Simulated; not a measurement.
# The vacancy V_S in Li2S (Fm-3m) at charge +1, part 2 of 2

Wanted: the geometry of V_S at charge +1 in Li2S (Fm-3m), and the states that it brings. We take a cell of 384 host atoms with 1 S taken out.

Plane-wave PAW DFT, r2SCAN; relaxation and single points of a defect supercell at fixed charge in a uniform background.

So far. Step 2 (The atoms on their starting sites, r2SCAN): The largest moments in the atoms' spheres: Li337 0.02, Li305 0.02, Li358 0.02, Li16 0.02, Li173 0.02, Li338 0.02 μB.

## 4. Single point

Level of this step: plane-wave PAW DFT, r2SCAN; single point of a supercell at fixed charge in a uniform background.

The energy is taken again at one point at (¼, ¼, ¼), on the same structure. This run also reports how far each state near the gap is spread, and the spin density at the nuclei.

The sampling is now one point at (¼, ¼, ¼).

Contents of qp1_M1.quarter/input.yaml:

```yaml
crystal:
  checkpoint: "../qp1_M1.relax.run"
  host: checkpoint
total_charge: 1
basis:
  ecutwfc: 500
  xc_grid: 2
hamiltonian:
  xc: r2scan
kpoints:
  mp_grid: { grid: [1, 1, 1], shift: [0.25, 0.25, 0.25] }
magnetization:
  spin_polarized: true
  initial_magnetization: 1
  spin_locking: { lock_magnetization: hard }
scf:
  occupations: { method: fermi_dirac, width: 0.01 }
  max_iter: 80
output:
  forces: true
  charged_corrections:
    epsilon: 3.95
    static_epsilon: 7.68
    defect_position: [0.5, 0.5, 0.5]
  eigenvalues: true
  eigenstates: { localisation: true }
  efg: {}
checkpoint:
  read: "../qp1_M1.relax.run"
  write: "../qp1_M1.quarter.run"
  compress: false
  write_wavefunctions: false
  write_every: 100000
```

On the command line:

```console
dft run input.yaml --threads 32 --pin off --max-ram 84787MiB --backend cuda --events-out ev --progress --plain --runs-dir out --max-vram 78GiB
```

Numbers of over 12 decimals in the logs are rounded to 6 here.

The log of the run:

```text
[...]
crystal.checkpoint: the structure is that of <dir>, a `relax` run, at its step 4: its result, under r2scan at a charge of 1 e; 383 atoms read, 0 with a starting moment; crystal.structure_sha256 for this input is
[...]
GPU FFT provider: cuFFT
GPU libraries: cuBLAS 13.8.1, cuFFT 12.4.0, cuSOLVER 12.3.2
[...]
Crystal: 383 atoms, lattice volume = 5896.726 Å³
Basis set: ecut = 500 eV, 149909 PW (Γ), exchange–correlation on 288×288×288 points (8 copies of the dense FFT grid, shifted against one another)
Bands: 1148, of which v1, the nominal top of the filled ones, is band 765 counted from 1 (764 counted from 0)
Symmetry: 1 space group operations
[...]
k-points: 1
[...]
Absolute magnetization: 1.0574 μB (∫|ρ↑−ρ↓|, with the PAW one-centre terms)
[...]
Per-site moments (μB) at R_I (Å): [(2.417847402597949e-6, 1.015097), (2.4211223312558596e-6, 1.015078), (-3.4580983901052856e-6, 1.015113), [... 6 left out ...]
Free energy (F): -168132.386172 eV
[...]
Internal energy: -168132.386172 eV  (E = F + TS)
E sigma→0 (E₀):  -168132.386172 eV
Fermi energy:    4.237344 (↑ 4.967974, ↓ 3.437430) eV
[...]
--- Forces (eV/Å), atoms counted from 1 ---
  atom   1  Li    -0.00252765    -0.00004418     0.00194554
  atom   2  Li    -0.00138586     0.00382593    -0.00042540
  [... 4 atoms left out ...]
  [... 377 more lines of this table ...]
  max |Σ_I F_I| component: 1.01e-2 eV/Å
--- PAW observables at the nuclei: V_zz in 10²¹ V/m², potentials from the cell's mean, atoms counted from 1 ---
  [...]
E_corr1          = +0.291421  (monopole, q²α_M/2εL)
[...]
--- Band table (eV) ---
[...]
[key lines of the parts left out:]
SCF converged after 5 iterations
Magnetization: 1.0000 μB (765.0000 up, 764.0000 down)
```

Wall time 59 s (1 × NVIDIA GB200 with 32 threads of Arm Neoverse V2, shared host); peak memory 8.2 GiB.

Under r2SCAN at one point at (¼, ¼, ¼) the largest force component on this structure is 0.01 eV/Å.

From eigenstates.tsv, first k-point; energies on the run's zero. The participation number counts the atoms that a state is spread over, of 383; bands count from 0.

| spin | band | energy (eV) | occupation | participation | largest share on | share |
| --- | --- | --- | --- | --- | --- | --- |
| down | 758 | 1.946 | 1.00 | 176.0 | S180 | 0.01 |
| down | 759 | 2.001 | 1.00 | 139.7 | S234 | 0.02 |
| down | 760 | 2.002 | 1.00 | 149.5 | S131 | 0.01 |
| down | 761 | 2.002 | 1.00 | 145.6 | S229 | 0.01 |
| down | 762 | 2.004 | 1.00 | 142.8 | S129 | 0.02 |
| down | 763 | 2.004 | 1.00 | 141.9 | S81 | 0.02 |
| down | 764 | 4.856 | 0.00 | 13.2 | Li305 | 0.10 |
| down | 765 | 6.404 | 0.00 | 238.9 | Li338 | 0.01 |
| down | 766 | 6.404 | 0.00 | 264.8 | Li305 | 0.01 |
| down | 767 | 6.404 | 0.00 | 265.2 | Li358 | 0.01 |
| down | 768 | 6.455 | 0.00 | 264.5 | Li196 | 0.01 |
| up | 759 | 2.001 | 1.00 | 139.4 | S234 | 0.02 |
| up | 760 | 2.001 | 1.00 | 149.2 | S131 | 0.01 |
| up | 761 | 2.002 | 1.00 | 145.5 | S229 | 0.01 |
| up | 762 | 2.004 | 1.00 | 142.6 | S129 | 0.02 |
| up | 763 | 2.004 | 1.00 | 141.6 | S81 | 0.02 |
| up | 764 | 3.619 | 1.00 | 12.8 | Li305 | 0.10 |
| up | 765 | 6.328 | 0.00 | 81.3 | Li173 | 0.05 |
| up | 766 | 6.328 | 0.00 | 77.6 | Li305 | 0.06 |
| up | 767 | 6.329 | 0.00 | 77.4 | Li16 | 0.06 |
| up | 768 | 6.455 | 0.00 | 264.9 | Li97 | 0.01 |
| up | 769 | 6.456 | 0.00 | 299.2 | Li193 | 0.01 |

Under r2SCAN at one point at (¼, ¼, ¼), the highest filled state is spin up, spread over 13 of 383 atoms, and the lowest empty one, 1.24 eV above it, is spin down, spread over 13 of 383 atoms.

The largest moments in the atoms' spheres: Li305 0.01, Li16 0.01, Li358 0.01, Li260 0.01, Li337 0.01, Li173 0.01 μB.

Contact couplings A = (2/3) μ0 ge μB gN μN ρs / (2S h), for each element's most abundant magnetic isotope:

| atom | isotope | distance from the centre (Å) | contact spin density (e/Å³) | A (MHz) |
| --- | --- | --- | --- | --- |
| Li305 | 7Li | 2.65 | 0.0287 | 7.4 |
| Li16 | 7Li | 2.65 | 0.0282 | 7.2 |
| Li358 | 7Li | 2.64 | 0.0280 | 7.2 |
| Li337 | 7Li | 2.64 | 0.0278 | 7.2 |
| Li260 | 7Li | 2.65 | 0.0278 | 7.2 |
| Li173 | 7Li | 2.65 | 0.0276 | 7.1 |
| Li341 | 7Li | 2.65 | 0.0274 | 7.0 |
| Li338 | 7Li | 2.65 | 0.0273 | 7.0 |
| S374 | 33S | 4.01 | 0.0678 | 3.5 |
| S280 | 33S | 4.01 | 0.0678 | 3.5 |

## 5. Single point on the relaxed structure

The relaxed structure is kept and the sampling changed to a 2×2×2 shifted mesh.

The sampling is now a 2×2×2 shifted mesh.

qp1_M1.mesh/input.yaml, as its differences from qp1_M1.quarter/input.yaml of step 4:

```diff
@@ -10,3 +10,3 @@
 kpoints:
-  mp_grid: { grid: [1, 1, 1], shift: [0.25, 0.25, 0.25] }
+  mp_grid: { grid: [2, 2, 2], shift: [0.5, 0.5, 0.5] }
 magnetization:
@@ -25,7 +25,5 @@
   eigenvalues: true
-  eigenstates: { localisation: true }
-  efg: {}
 checkpoint:
   read: "../qp1_M1.relax.run"
-  write: "../qp1_M1.quarter.run"
+  write: "../qp1_M1.mesh.run"
   compress: false
```

The log of the run:

```text
[...]
GPU FFT provider: cuFFT
GPU libraries: cuBLAS 13.8.1, cuFFT 12.4.0, cuSOLVER 12.3.2
[...]
Crystal: 383 atoms, lattice volume = 5896.726 Å³
Basis set: ecut = 500 eV, 149909 PW (Γ), exchange–correlation on 288×288×288 points (8 copies of the dense FFT grid, shifted against one another)
Bands: 1148, of which v1, the nominal top of the filled ones, is band 765 counted from 1 (764 counted from 0)
Symmetry: 1 space group operations
[...]
k-points: 4 of 8 (time reversal used)
[...]
GPU buffer pool allocated for 2985984 grid points (all kernels)
[...]
SCF iter   4: F=-168132.387115 eV  HF=-168132.387115 eV  |Δ(HF+E_count)|=   1.21e-7  Δρ=5.25e-7 (↑4.89e-7 ↓5.25e-7)  dr2=9.29e-8  dr2_τ=3.00e-10  dr2_m=3.19e-10  M=1.000 μB ∫|m|=1.058 μB  Hψ=56204
SCF 1 converged in 4 iterations: F = -168132.387115 eV  dr2 = 9.29e-8
[...]
SCF converged after 4 iterations
Magnetization: 1.0000 μB (765.0000 up, 764.0000 down)
Absolute magnetization: 1.0574 μB (∫|ρ↑−ρ↓|, with the PAW one-centre terms)
[...]
Per-site moments (μB) at R_I (Å): [(2.3610677823302733e-6, 1.015097), (2.3643639439669727e-6, 1.015078), (-3.470792462351322e-6, 1.015113), [... 6 left out ...]
Free energy (F): -168132.387115 eV
[...]
Internal energy: -168132.387115 eV  (E = F + TS)
E sigma→0 (E₀):  -168132.387115 eV
Fermi energy:    4.236310 (↑ 4.849928, ↓ 3.434867) eV
[...]
--- Forces (eV/Å), atoms counted from 1 ---
  atom   1  Li    -0.00252751    -0.00004376     0.00194431
  atom   2  Li    -0.00138507     0.00382617    -0.00042417
  [... 4 atoms left out ...]
  [... 377 more lines of this table ...]
  max |Σ_I F_I| component: 1.01e-2 eV/Å
[...]
E_corr1          = +0.291421  (monopole, q²α_M/2εL)
[...]
--- Band table (eV; the first three rows and the last of 8) ---
[...]
```

It took 1.7 min on 1 × NVIDIA GB200 with 32 threads; peak memory 4.3 GiB; 2 min of CPU time.

Under r2SCAN at a 2×2×2 shifted mesh the largest force component on this structure is 0.01 eV/Å. Filled and empty levels lie 1.24 eV apart.

The largest moments in the atoms' spheres: Li305 0.01, Li16 0.01, Li358 0.01, Li260 0.01, Li337 0.01, Li173 0.01 μB.

From the caveats of place-levels on the r2SCAN run of this state at a 2×2×2 shifted mesh, each cut to its opening words:

- charge +1 (1 μB): how wide its charge is, is not read beside other atoms or cores, and a band state would take no correction
- charge +1 (1 μB): flagged: stability check not made

## 6. Outcome

```yaml
charge: +1
total_moment: 1.00 μB, locked in the input
energy_gained_in_the_first_finished_relaxation_of_this_state_as_set_up: 2.69 eV, from the randomly displaced start
largest_displacement_from_the_ideal_sites: 0.19 Å
atoms_nearest_to_the_centre: Li 2.64, Li 2.64, Li 2.65, Li 2.65, Li 2.65, Li 2.65, Li 2.65, Li 2.65 Å
correction_by_place_levels_image_charge_and_alignment_r2scan: 0.12 eV
largest_moment_in_an_atom_s_sphere_r2scan_zone_centre_alone_ideal_sites: 0.02 μB on Li337, 2.5 Å from the centre; 7 or more others come within a tenth of that
highest_filled_state_at_the_first_k_point: spin up, spread over 13 of 383 atoms
lowest_empty_state_at_the_first_k_point: 1.24 eV above it, spin down, spread over 13 of 383 atoms
largest_moment_in_an_atom_s_sphere: 0.01 μB on Li305, 2.6 Å from the centre; 7 or more others come within a tenth of that
largest_contact_hyperfine_coupling: 7.4 MHz (7Li, Li305)
largest_moment_in_an_atom_s_sphere: 0.01 μB on Li305, 2.6 Å from the centre; 7 or more others come within a tenth of that
```

In words: At charge +1 the cell relaxes by 2.69 eV from its start (a figure that depends in part on that start) in its first finished relaxation; after the last one (r2SCAN) atoms stand up to 0.19 Å from the ideal sites; at the first k-point the highest filled state is spread over 13 of 383 atoms and the lowest empty one lies 1.24 eV above it. place-levels (r2SCAN) holds charge +1 at 1 μB, and puts (+2/+1) at 1.51 eV and (+1/0) at 2.41 eV above the valence top, with a gap of 3.87 eV. Counted from the ideal sites, the relaxation gains 0.60 eV. Under r2SCAN, the energy fell by 2.691 eV from the randomly displaced start; against the sites as typed, Li338 ends farthest off, by 0.19 Å, once the mean shift is taken out. Limits: r2SCAN makes the gap too small and tends to spread out bound carriers.

[Logs are printed without paths, hosts, clocks, repeated set-up lines and the standing remarks that a program may print on its own settings, such as how far it seeks lower states.]

[Hosts, paths, dates, database ids (printed as entryN), source tags and the programs' standing remarks are cut or masked in the printed files.]

[A defect's name tells the site on which it was built; relaxed atoms can leave that site.]

[For some hosts the program warned that the k-mesh of the response run may be too coarse for force constants and the static dielectric constant; such warnings are not shown here.]
